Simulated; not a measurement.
# Cost against accuracy in the optics of Sr2CaN2

Aim: to see which settings the spectrum of Sr2CaN2 depends on, and what each costs.

Main program and level: unnamed code; DFT, PBE, plane-wave PAW, default files, scalar-relativistic, independent-particle optical response without local fields.

## 1. Set-up

The cell holds 5 atoms: 2 Sr, 1 Ca and 2 N. Cell: a = 3.802 Å, b = 6.586 Å, c = 34.565 Å, α = 90.0°, β = 90.0°, γ = 150.0°. It derives from Sr2CaN2. One layer cut from layered Sr2CaN2. Vacuum lies along c. The height across the vacuum is the one that the program set for its solve, not the one typed.

## 2. Relaxation

Spectra hang on bond lengths, so the cell is first brought to its minimum.

This step: DFT, PBE, plane-wave PAW, default files, scalar-relativistic, relaxation.

input.yaml reads:

```yaml
crystal:
  lattice:
    - [3.80217927, 0.0, 0.0]
    - [-5.7032689, 3.29278384, 0.0]
    - [0.0, 0.0, 21.38226034]
  atoms:
    - { symbol: Sr, position: [0.0, 0.0, 0.62585808] }
    - { symbol: Sr, position: [0.0, 0.33333333, 0.37414192] }
    - { symbol: Ca, position: [0.0, 0.66666667, 0.5] }
    - { symbol: "N", position: [0.0, 0.0, 0.42750139] }
    - { symbol: "N", position: [0.0, 0.33333333, 0.57249861] }
  periodic: [true, true, false]
kpoints:
  mp_grid: { grid: [14, 14, 1] }
scf:
  occupations: { method: fermi_dirac, width: 0.05 }
hamiltonian:
  xc: pbe
  pseudopotentials: { kind: paw }
output:
  forces: true
  stress: true
relax:
  f_tol: 0.02
  max_steps: 50
  cell: {}
```

On the command line:

```sh
dft run input.yaml --threads 4 --pin off --max-ram 8192MiB --backend cpu --events-out ev --progress --plain --runs-dir out
```

Numbers of over 12 decimals in the logs are rounded to 6 here.

What it wrote:

```text
[...]
cell:  # Å, volume = 432.2975 Å³
    - [3.800238, -2.8852774001102427e-9, 0]
    - [-5.700357, 3.291103, 0]
    - [0, 0, 34.564521]
  atoms:
    - { symbol: Sr, position: [-4.446907985718391e-19, -2.279688021117516e-17, 0.386507] }
    - { symbol: Sr, position: [0, 0.333333, 0.232112] }
    - { symbol: Ca, position: [2.220446049250313e-16, 0.666667, 0.309309] }
    - { symbol: N, position: [0, -2.2620636231771345e-17, 0.264323] }
    - { symbol: N, position: [0, 0.333333, 0.354295] }
[key lines of the parts left out:]
SCF converged after 6 iterations
Free energy (F): -9675.663035 eV
Fermi energy:    -2.144790 eV
P = ½ c Tr σ = -0.0343 N/m
```

Wall time 16 s (4 threads of Intel Xeon Platinum 8488C (Sapphire Rapids), shared host); peak memory 0.97 GiB; 56 s of CPU time.

With the open boundary the program solves in a cell lengthened to 34.6 Å along the normal; volumes below are of that cell.

Relaxation path:

```csv
step,energy less that of the first step (eV),largest force component (eV/Å),volume (Å³)
1,0.0000,0.1760,432.74
2,0.0178,0.3606,433.61
3,-0.0051,0.0020,432.30
4*,-0.0050,0.0020,432.30
```

Relaxation steps marked * repeat the geometry before them on a plane-wave basis chosen anew for their cell, so energy and pressure can jump there. Relaxation step 2 was tried and not accepted.

The run keeps the 12 symmetry operations that it works with, so distortions that break them were not tested.

```csv
cell as run,before,after,change
a (Å),3.802,3.800,-0.1 %
b (Å),6.586,6.582,-0.1 %
```

The atoms that moved most (Å, along periodic axes as changes of fractional coordinates times the final cell, across vacuum about the mean position):

```csv
atom,dx,dy,dz,length
Sr2,0.000,0.000,0.023,0.023
Sr1,0.000,0.000,-0.023,0.023
```

The relaxed structure:

```
Sr Ca N
1.0
     3.80024    0.00000    0.00000
    -5.70036    3.29110    0.00000
     0.00000    0.00000   34.56452
Sr Ca N
2 1 2
Direct
  0.00000 0.00000 0.38651
  0.00000 0.33333 0.23211
  0.00000 0.66667 0.30931
  0.00000 0.00000 0.26432
  0.00000 0.33333 0.35430
```

The relaxation ends with a largest force component of 0.0020 eV/Å.

## 3. Spectrum

The spectrum is a sum over vertical transitions between filled and empty bands at the fixed density, so many empty bands are needed.

This step: DFT, PBE, plane-wave PAW, default files, scalar-relativistic, independent-particle optical response without local fields.

input.yaml reads:

```yaml
crystal:
  lattice:
    - [3.8002379937, -2.9e-09, 0.0]
    - [-5.7003569881, 3.2911026473, 0.0]
    - [0.0, 0.0, 20.34]
  atoms:
    - { symbol: Sr, position: [0.0, 0.0, 0.6311841816] }
    - { symbol: Sr, position: [0.0, 0.3333333333, 0.3688158184] }
    - { symbol: Ca, position: [0.0, 0.6666666667, 0.5] }
    - { symbol: "N", position: [0.0, 0.0, 0.4235535567] }
    - { symbol: "N", position: [0.0, 0.3333333333, 0.5764464433] }
kpoints:
  mp_grid: { grid: [18, 18, 1] }
scf:
  occupations: { method: fermi_dirac, width: 0.1 }
hamiltonian:
  xc: pbe
  pseudopotentials: { kind: paw }
output:
  optics:
    e_range: [0, 20]
    de: 0.05
    sigma: 0.1
    drude_damping: 0.05
    nscf_kmesh: { grid: [27, 27, 1] }
    bands: { spectra_wanted_up_to: 20 }
```

What it wrote:

```text
[...]
Crystal: 5 atoms, lattice volume = 254.392 Å³
Basis set: ecut = 420 eV, 4975 PW (Γ)
Bands: 25, of which v1, the nominal top of the filled ones, is band 20 counted from 1 (19 counted from 0)
[...]
k-points: 37 of 324
[...]
SCF 1 converged in 14 iterations: F = -9675.692520 eV  dr2 = 4.89e-13
[...]
SCF converged after 14 iterations
Free energy (F): -9675.692520 eV
[...]
Fermi energy:    1.983679 eV
[...]
(head of the table of spectra)
# intraband_term = drude
# n_periodic_directions = 3
# eps1_interband_at_0(xx yy zz xy xz yz) = 15.519398 15.519398 14.920203 0.000000 0.000000 -0.000000
# eps1_interband_at_0_completed(xx yy zz) = 15.529228 15.529228 14.929867
# k_sum = mesh_cells
# eps2_relative_error = 0.0006
# drude_weight_relative_error = 0.0034
# eps1_interband_at_0_relative_error = 0.0053
# f_sum_interband_n_eff(xx yy zz) = 31.515801 31.515801 31.718515
# f_sum_interband_n_eff_momentum_only(xx yy zz) = 33.198484 33.198484 33.452356
# fermi_ev = 1.983782
# fermi_mp_grid = 27 27 1
# fermi_mp_shift = 0 0 0
# occupation_method = fermi_dirac
# smearing_width_ev = 1e-1
# drude_damping_ev = 5e-2
# drude_plasma_energy_squared_ev2(xx yy zz xy xz yz) = 0.744652 0.744652 0.001313 0.000000 0.000000 -0.000000
# drude_plasma_energy_ev(xx yy zz) = 0.862932 0.862932 0.036231
# f_sum_intraband_n_eff(xx yy zz) = 0.137386 0.137386 0.000242
# f_sum_n_eff(xx yy zz) = 31.653187 31.653187 31.718757 of n_electrons = 40.000000
```

Wall time 3.6 min (4 threads); peak memory 3.3 GiB.

Numbers from this step:

| Quantity | Value |
| --- | --- |
| strongest absorbance peak | 7.230 eV |
| peak absorbance | 14.38 % |
| bands summed | 129 |
| spectra valid up to | 28.42 eV |
| program's estimate of the k-sum error in Im epsilon | 0.06 % |
| electrons in the f-sum | 31.65 |

The absorbance of the free sheet, E ∥ x or y has structure finer than the step of the table below, so its rows give means over 0.5 eV, whole bins alone (the curve runs from 0.3 to 20 eV). Peaks (eV: height): 3.00: 9.24, 3.65: 13.1, 6.35: 10.3, 7.25: 14.3, 8.65: 10.8, 13.85: 5.23, 19.15: 12.8.

The absorbance of the free sheet, E ∥ x or y by photon energy; means over each step:

photon energy (eV), absorbance of the free sheet, E ∥ x or y (%) and a bar from the least value:
```
      1.0        3.0 #
      1.5        2.6 
      2.0        3.8 ###
      2.5        5.2 #######
      3.0        7.5 ##############
      3.5        9.5 ###################
      4.0        9.4 ###################
      4.5        6.8 ############
      5.0        6.9 ############
      5.5        7.9 ###############
      6.0        9.3 ###################
      6.5        9.5 ###################
      7.0       10.6 ######################
      7.5       13.3 ##############################
      8.0        9.8 ####################
      8.5        9.8 ####################
      9.0        8.8 #################
      9.5        5.2 #######
     10.0        4.9 ######
     10.5        4.1 ####
     11.0        4.1 ####
     11.5        4.3 #####
     12.0        3.5 ###
     12.5        3.5 ###
     13.0        3.6 ###
     13.5        4.7 ######
     14.0        4.8 ######
     14.5        4.3 #####
     15.0        4.5 #####
     15.5        4.1 ####
     16.0        3.7 ###
     16.5        3.5 ###
     17.0        3.0 #
     17.5        3.2 ##
     18.0        4.6 ######
     18.5        6.5 ###########
     19.0        9.7 ####################
     19.5       10.2 #####################
```

## 4. Sum at the mesh points, 25×25×1

How good is the plain sum over mesh points?

input.yaml, as its differences from that of step 3:

```diff
@@ -24,3 +24,4 @@
     drude_damping: 0.05
-    nscf_kmesh: { grid: [27, 27, 1] }
+    nscf_kmesh: { grid: [25, 25, 1] }
+    kdotp_interpolation: "off"
     bands: { spectra_wanted_up_to: 20 }
```

What it wrote:

```text
[...]
Crystal: 5 atoms, lattice volume = 254.392 Å³
Basis set: ecut = 420 eV, 4975 PW (Γ)
Bands: 25, of which v1, the nominal top of the filled ones, is band 20 counted from 1 (19 counted from 0)
[...]
k-points: 37 of 324
[...]
SCF 1 converged in 14 iterations: F = -9675.692520 eV  dr2 = 4.89e-13
[...]
SCF converged after 14 iterations
Free energy (F): -9675.692520 eV
[...]
Fermi energy:    1.983679 eV
[...]
(head of the table of spectra)
# n_periodic_directions = 3
[...]
# eps1_interband_at_0_completed(xx yy zz) = 15.854510 15.854510 13.152077
# k_sum = mesh_points (output.optics.kdotp_interpolation: off)
# f_sum_interband_n_eff(xx yy zz) = 31.515352 31.515352 31.711090
# f_sum_interband_n_eff_momentum_only(xx yy zz) = 33.198287 33.198287 33.446880
# fermi_ev = 1.983678
# fermi_mp_grid = 25 25 1
# fermi_mp_shift = 0 0 0
# occupation_method = fermi_dirac
# smearing_width_ev = 1e-1
# intraband_participation_number = 106.662458 of 625 mesh points
# intraband_mesh_spread = 0.033375
# f_sum_n_eff(xx yy zz) = 31.652179 31.652179 31.711106 of n_electrons = 40.000000
# n_bands = 129
# n_bands_set_by = photon_energy
# valid_up_to_ev = 28.517064
# evaluated_top_ev = 70.250000
# all_electron_strengths = true
# band_completion = completed
```

It took 36 s on 4 threads; peak memory 1.8 GiB.

## 5. Spin-orbit coupling

Does spin-orbit coupling matter here? It needs spinor wave functions, so it costs several times more.

This step: DFT, PBE, plane-wave PAW, default files, with spin-orbit coupling, independent-particle optical response without local fields.

input.yaml, as its differences from that of step 4:

```diff
@@ -17,3 +17,6 @@
   xc: pbe
-  pseudopotentials: { kind: paw }
+  pseudopotentials: { kind: paw_fr }
+magnetization:
+  noncollinear: true
+  spin_orbit: true
 output:
@@ -24,4 +27,3 @@
     drude_damping: 0.05
-    nscf_kmesh: { grid: [25, 25, 1] }
-    kdotp_interpolation: "off"
+    nscf_kmesh: { grid: [27, 27, 1] }
     bands: { spectra_wanted_up_to: 20 }
```

What it wrote:

```text
Engine: dft, x86_64-unknown-linux-gnu
Pseudopotentials: kind: paw_fr
Pseudopotential: Sr, paw_fr, valence charge 10, recommended cutoff 420 eV (normal), Sr.paw#standard-fr
Pseudopotential: Ca, paw_fr, valence charge 10, recommended cutoff 420 eV (normal), Ca.paw#standard-fr
Pseudopotential: N, paw_fr, valence charge 5, recommended cutoff 420 eV (normal), N.paw#standard-fr
Functional definition: PBE
  parameter kappa = 0.804
  parameter beta = 0.066725
  exchange = pbe_x(kappa = kappa, mu = beta*pi^2/3)
  correlation = pbe_c(beta = beta)
non-collinear run that drives no moment, with spin-orbit: no starting moment large enough to seed its density (crystal.atoms[].spin), no starting occupations that ask for one, no magnetisation constraint and no magnetic field, so the semilocal B_xc is pinned to zero
Crystal: 5 atoms, lattice volume = 254.392 Å³
Basis set: ecut = 420 eV, 4975 PW (Γ)
Bands: 50, of which v1, the nominal top of the filled ones, is band 40 counted from 1 (39 counted from 0)
Symmetry: 12 space group operations + 12 with time reversal
Magnetic group: BNS 164.86 (UNI 1316), of the structure as read, at distance tolerance 6.3e-5 Å
k-points: 37 of 324
Projection manifold: j_resolved (fully-relativistic pseudo-atomic orbitals)
Non-local potential: Sr, projectors of the file, l = 0: 3, l = 1: 4, l = 2: 4
Non-local potential: Ca, projectors of the file, l = 0: 3, l = 1: 4, l = 2: 4
Non-local potential: N, projectors of the file, l = 0: 2, l = 1: 4, l = 2: 2
PAW form: soft (Blöchl's): semilocal exchange-correlation on the pseudo side does not see the compensation charge
PAW one-centre angular grid: Sr, 110 points (default); XC on 64 Gauss nodes
PAW one-centre angular grid: Ca, 110 points (default); XC on 64 Gauss nodes
PAW one-centre angular grid: N, 110 points (default); XC on 64 Gauss nodes
Initial density: superposition of atomic densities (neutral atoms: chi_scale 0, normalization atom)
Initial wavefunctions: pseudopotential atomic-orbital guess
Functional: x = pbe(κ = 0.804, μ = 0.219515), c = pbe(β = 0.066725)
SCF iter   1: F=—  HF=-9688.000700 eV  |F-HF|=—  |Δ(HF+E_count)|=         —  Δρ=8.81e-2  dr2=4.48e1  dr2_m=0.00e0 (ungated)  ethr=3.10e-3  |M|=0.00e0 ∫|m|=0.00e0 μB  |m|>n=0.0e0 m-floor=0.0e0 τ_xc=0.0e0  β_m=0.30  ⟨swp⟩=13.4  Hψ=6095  notcnv=0
preconditioner: auto → Resta (q_TF=auto, 2.004 Å⁻¹)  ε∞=1.7  [insulator: Δε(μ)=5.187 eV  Ē_g=15.757 eV  σ=0.100 eV  W_gap=1.00  n_scr=30 (ndim 8)  ℏωp=13.6 eV  f_vac=0.484  D(μ)=0.00/eV (n_scr^D=0)  ε∞_Penn≈1.7  vacuum switching on, ρ_ref=1.8e-2 e/Å³]
spin=Noncollinear: Resta preconditioning applied to the charge; magnetization (m_x, m_y, m_z) channels mix plain (no charge-response kernel on spin).
SCF iter   2: F=—  HF=-9677.621155 eV  |F-HF|=—  |Δ(HF+E_count)|=    1.04e1  Δρ=2.85e-2  dr2=2.40e0  dr2_m=0.00e0 (ungated)  ethr=3.10e-3  |M|=0.00e0 ∫|m|=0.00e0 μB  |m|>n=0.0e0 m-floor=0.0e0 τ_xc=0.0e0  β_m=0.31  ⟨swp⟩=6.2  Hψ=2508  notcnv=0  defer=138
SCF iter   3: F=—  HF=-9677.133881 eV  |F-HF|=—  |Δ(HF+E_count)|=   4.87e-1  Δρ=1.82e-2  dr2=8.60e-1  dr2_m=0.00e0 (ungated)  ethr=3.10e-3  |M|=0.00e0 ∫|m|=0.00e0 μB  |m|>n=0.0e0 m-floor=0.0e0 τ_xc=0.0e0  β_m=0.52  ⟨swp⟩=8.8  Hψ=2825  notcnv=0  defer=50
SCF iter   4: F=—  HF=-9676.961154 eV  |F-HF|=—  |Δ(HF+E_count)|=   1.73e-1  Δρ=4.29e-3  dr2=2.09e-1  dr2_m=0.00e0 (ungated)  ethr=2.15e-3  |M|=0.00e0 ∫|m|=0.00e0 μB  |m|>n=0.0e0 m-floor=0.0e0 τ_xc=0.0e0  β_m=0.47  ⟨swp⟩=7.1  Hψ=2202  notcnv=0  defer=40
SCF iter   5: F=—  HF=-9676.969412 eV  |F-HF|=—  |Δ(HF+E_count)|=   8.26e-3  Δρ=3.25e-3  dr2=2.64e-1  dr2_m=0.00e0 (ungated)  ethr=5.22e-4  |M|=0.00e0 ∫|m|=0.00e0 μB  |m|>n=0.0e0 m-floor=0.0e0 τ_xc=0.0e0  β_m=0.73  ⟨swp⟩=6.9  Hψ=2300  notcnv=0  defer=26
SCF iter   6: F=—  HF=-9676.990365 eV  |F-HF|=—  |Δ(HF+E_count)|=   2.10e-2  Δρ=4.09e-3  dr2=3.13e-1  dr2_m=0.00e0 (ungated)  ethr=5.22e-4  |M|=0.00e0 ∫|m|=0.00e0 μB  |m|>n=0.0e0 m-floor=0.0e0 τ_xc=0.0e0  β_m=0.59  ⟨swp⟩=6.7  Hψ=1690  notcnv=0  defer=20
SCF iter   7: F=—  HF=-9676.972923 eV  |F-HF|=—  |Δ(HF+E_count)|=   1.74e-2  Δρ=2.76e-3  dr2=1.66e-1  dr2_m=0.00e0 (ungated)  ethr=5.22e-4  |M|=0.00e0 ∫|m|=0.00e0 μB  |m|>n=0.0e0 m-floor=0.0e0 τ_xc=0.0e0  β_m=0.68  ⟨swp⟩=1.3  Hψ=1049  notcnv=0  defer=8
SCF iter   8: F=—  HF=-9676.958186 eV  |F-HF|=—  |Δ(HF+E_count)|=   1.47e-2  Δρ=1.13e-3  dr2=3.22e-2  dr2_m=0.00e0 (ungated)  ethr=4.14e-4  |M|=0.00e0 ∫|m|=0.00e0 μB  |m|>n=0.0e0 m-floor=0.0e0 τ_xc=0.0e0  β_m=0.84  ⟨swp⟩=2.9  Hψ=1009  notcnv=0  defer=8
SCF iter   9: F=—  HF=-9676.955062 eV  |F-HF|=—  |Δ(HF+E_count)|=   3.12e-3  Δρ=1.06e-4  dr2=1.58e-4  dr2_m=0.00e0 (ungated)  ethr=8.04e-5  |M|=0.00e0 ∫|m|=0.00e0 μB  |m|>n=0.0e0 m-floor=0.0e0 τ_xc=0.0e0  β_m=0.85  ⟨swp⟩=2.5  Hψ=1001  notcnv=0  defer=8
[...]
SCF iter  13: F=—  HF=-9676.955077 eV  |F-HF|=—  |Δ(HF+E_count)|=   7.53e-9  Δρ=2.35e-6  dr2=4.00e-8  dr2_m=0.00e0 (ungated)  ethr=6.06e-10  |M|=0.00e0 ∫|m|=0.00e0 μB  |m|>n=0.0e0 m-floor=0.0e0 τ_xc=0.0e0  β_m=0.62  ⟨swp⟩=2.0  Hψ=1156  notcnv=0  defer=16
SCF iter  14: F=—  HF=-9676.955077 eV  |F-HF|=—  |Δ(HF+E_count)|=   2.83e-9  Δρ=8.06e-7  dr2=7.34e-9  dr2_m=0.00e0 (ungated)  ethr=1.00e-10  |M|=0.00e0 ∫|m|=0.00e0 μB  |m|>n=0.0e0 m-floor=0.0e0 τ_xc=0.0e0  β_m=0.81  ⟨swp⟩=1.3  Hψ=978  notcnv=0  defer=14
SCF iter  15: F=—  HF=-9676.955077 eV  |F-HF|=—  |Δ(HF+E_count)|=  3.46e-10  Δρ=1.67e-7  dr2=4.50e-10  dr2_m=0.00e0 (ungated)  ethr=1.84e-11  |M|=0.00e0 ∫|m|=0.00e0 μB  |m|>n=0.0e0 m-floor=0.0e0 τ_xc=0.0e0  β_m=0.73  ⟨swp⟩=1.2  Hψ=967  notcnv=0  defer=14
SCF iter  16: F=—  HF=-9676.955077 eV  |F-HF|=—  |Δ(HF+E_count)|=  2.73e-11  Δρ=5.83e-8  dr2=2.23e-11  dr2_m=0.00e0 (ungated)  ethr=1.12e-12  |M|=0.00e0 ∫|m|=0.00e0 μB  |m|>n=0.0e0 m-floor=0.0e0 τ_xc=0.0e0  β_m=0.86  ⟨swp⟩=2.1  Hψ=1173  notcnv=0  defer=14
SCF iter  17: F=-9676.955077 eV  HF=-9676.955077 eV  |F-HF|=3.64e-12  |Δ(HF+E_count)|=  1.82e-12  Δρ=2.02e-8  dr2=4.66e-12  dr2_m=0.00e0 (ungated)  ethr=1.00e-12  |M|=0.00e0 ∫|m|=0.00e0 μB  |m|>n=0.0e0 m-floor=0.0e0 τ_xc=0.0e0  ⟨swp⟩=13.3  Hψ=4448  notcnv=0
SCF 1 converged in 17 iterations: F = -9676.955077 eV  dr2 = 4.66e-12
[...]
NSCF: frozen V_eff on 75 k-points
```

The job ended after 25 min (4 threads; peak memory 5.8 GiB).

In the SCF lines HF is the Harris–Foulkes energy and dr2 the Hartree energy of the density residual, in eV; the loop may stop once dr2 is under the threshold and the program's other checks hold. Hψ counts applications of the Hamiltonian.

The run was cut off at the time limit after its SCF cycle had converged; no result of it is taken.

## 6. One more variant

In this try the input is made faulty on purpose, to show what that does.

This step: DFT, PBE, plane-wave PAW, default files, scalar-relativistic, independent-particle optical response without local fields.

input.yaml, the sections that differ from step 5:

```yaml
scf:
  occupations: { method: fermi_dirac, width: 0.1 }
  max_iter: 60
hamiltonian:
  xc: pbe
  pseudopotentials: { kind: paw }
output:
  optics:
    e_range: [0, 20]
    de: 0.05
    sigma: 0.03
    drude_damping: 0.05
    nscf_kmesh: { grid: [9, 9, 1] }
    bands: { spectra_wanted_up_to: 20 }
    kdotp_interpolation: "off"
# crystal, kpoints: as in step 5
# magnetization: removed
```

What it wrote:

```text
[...]
Crystal: 5 atoms, lattice volume = 254.392 Å³
Basis set: ecut = 420 eV, 4975 PW (Γ)
Bands: 25, of which v1, the nominal top of the filled ones, is band 20 counted from 1 (19 counted from 0)
Symmetry: 12 space group operations
[...]
k-points: 37 of 324
[...]
SCF iter   1: F=—  HF=-9675.718727 eV  |F-HF|=—  |Δ(HF+E_count)|=         —  Δρ=3.15e-3  dr2=3.13e-1  ethr=1.77e-3  ⟨swp⟩=10.5  Hψ=6167  notcnv=0
[...]
SCF iter  14: F=-9675.692520 eV  HF=-9675.692520 eV  |F-HF|=5.46e-12  |Δ(HF+E_count)|=  3.64e-12  Δρ=9.04e-9  dr2=4.89e-13  ethr=1.00e-12  ⟨swp⟩=3.5  Hψ=2343  notcnv=0
SCF 1 converged in 14 iterations: F = -9675.692520 eV  dr2 = 4.89e-13
[...]
NSCF: frozen V_eff on 12 k-points
SCF converged after 14 iterations
Free energy (F): -9675.692520 eV
[...]
Internal energy: -9675.612745 eV  (E = F + TS)
E sigma→0 (E₀):  -9675.652633 eV
Entropy (-TS):   -0.079775 eV (-15.955 meV/atom)
Fermi energy:    1.983679 eV
[...]
--- Band table (eV; the first three rows and the last of 37) ---
  k-point 0: bands = [... 16 lower, 1.1910, 1.1910, 1.5864, 1.6084, 1.6084, 2.0654, 3.7209, 4.4874, ... 1 higher]
  k-point 1: bands = [... 16 lower, 1.2050, 1.2414, 1.3740, 1.6143, 1.8022, 2.0902, 3.7771, 4.5237, ... 1 higher]
  k-point 2: bands = [... 16 lower, 1.1205, 1.2443, 1.3758, 1.6301, 1.9945, 2.1671, 3.9315, 4.6308, ... 1 higher]
  k-point 36: bands = [... 16 lower, 1.1951, 1.3127, 1.5441, 1.5441, 4.2760, 4.3405, 4.8241, 4.8241, ... 1 higher]
```

Wall time 13 s (4 threads); peak memory 0.86 GiB; 47 s of CPU time.

The run finished. A setting was moved off its sound value on purpose, so it serves as a test and not as the result.

The fault put into the input: a coarse mesh summed at its points with narrow lines (output.optics.kdotp_interpolation = "off", output.optics.nscf_kmesh.grid = [9, 9, 1] and output.optics.sigma = 0.03).

The cure is to go back to the base run's input.

(Continued in part 2 of 2.)

[Logs are printed without paths, hosts, clocks, repeated set-up lines and the standing remarks that a program may print on its own settings, such as how far it seeks lower states.]

[Hosts, paths, dates, database ids (printed as entryN), source tags and the programs' standing remarks are cut or masked in the printed files.]
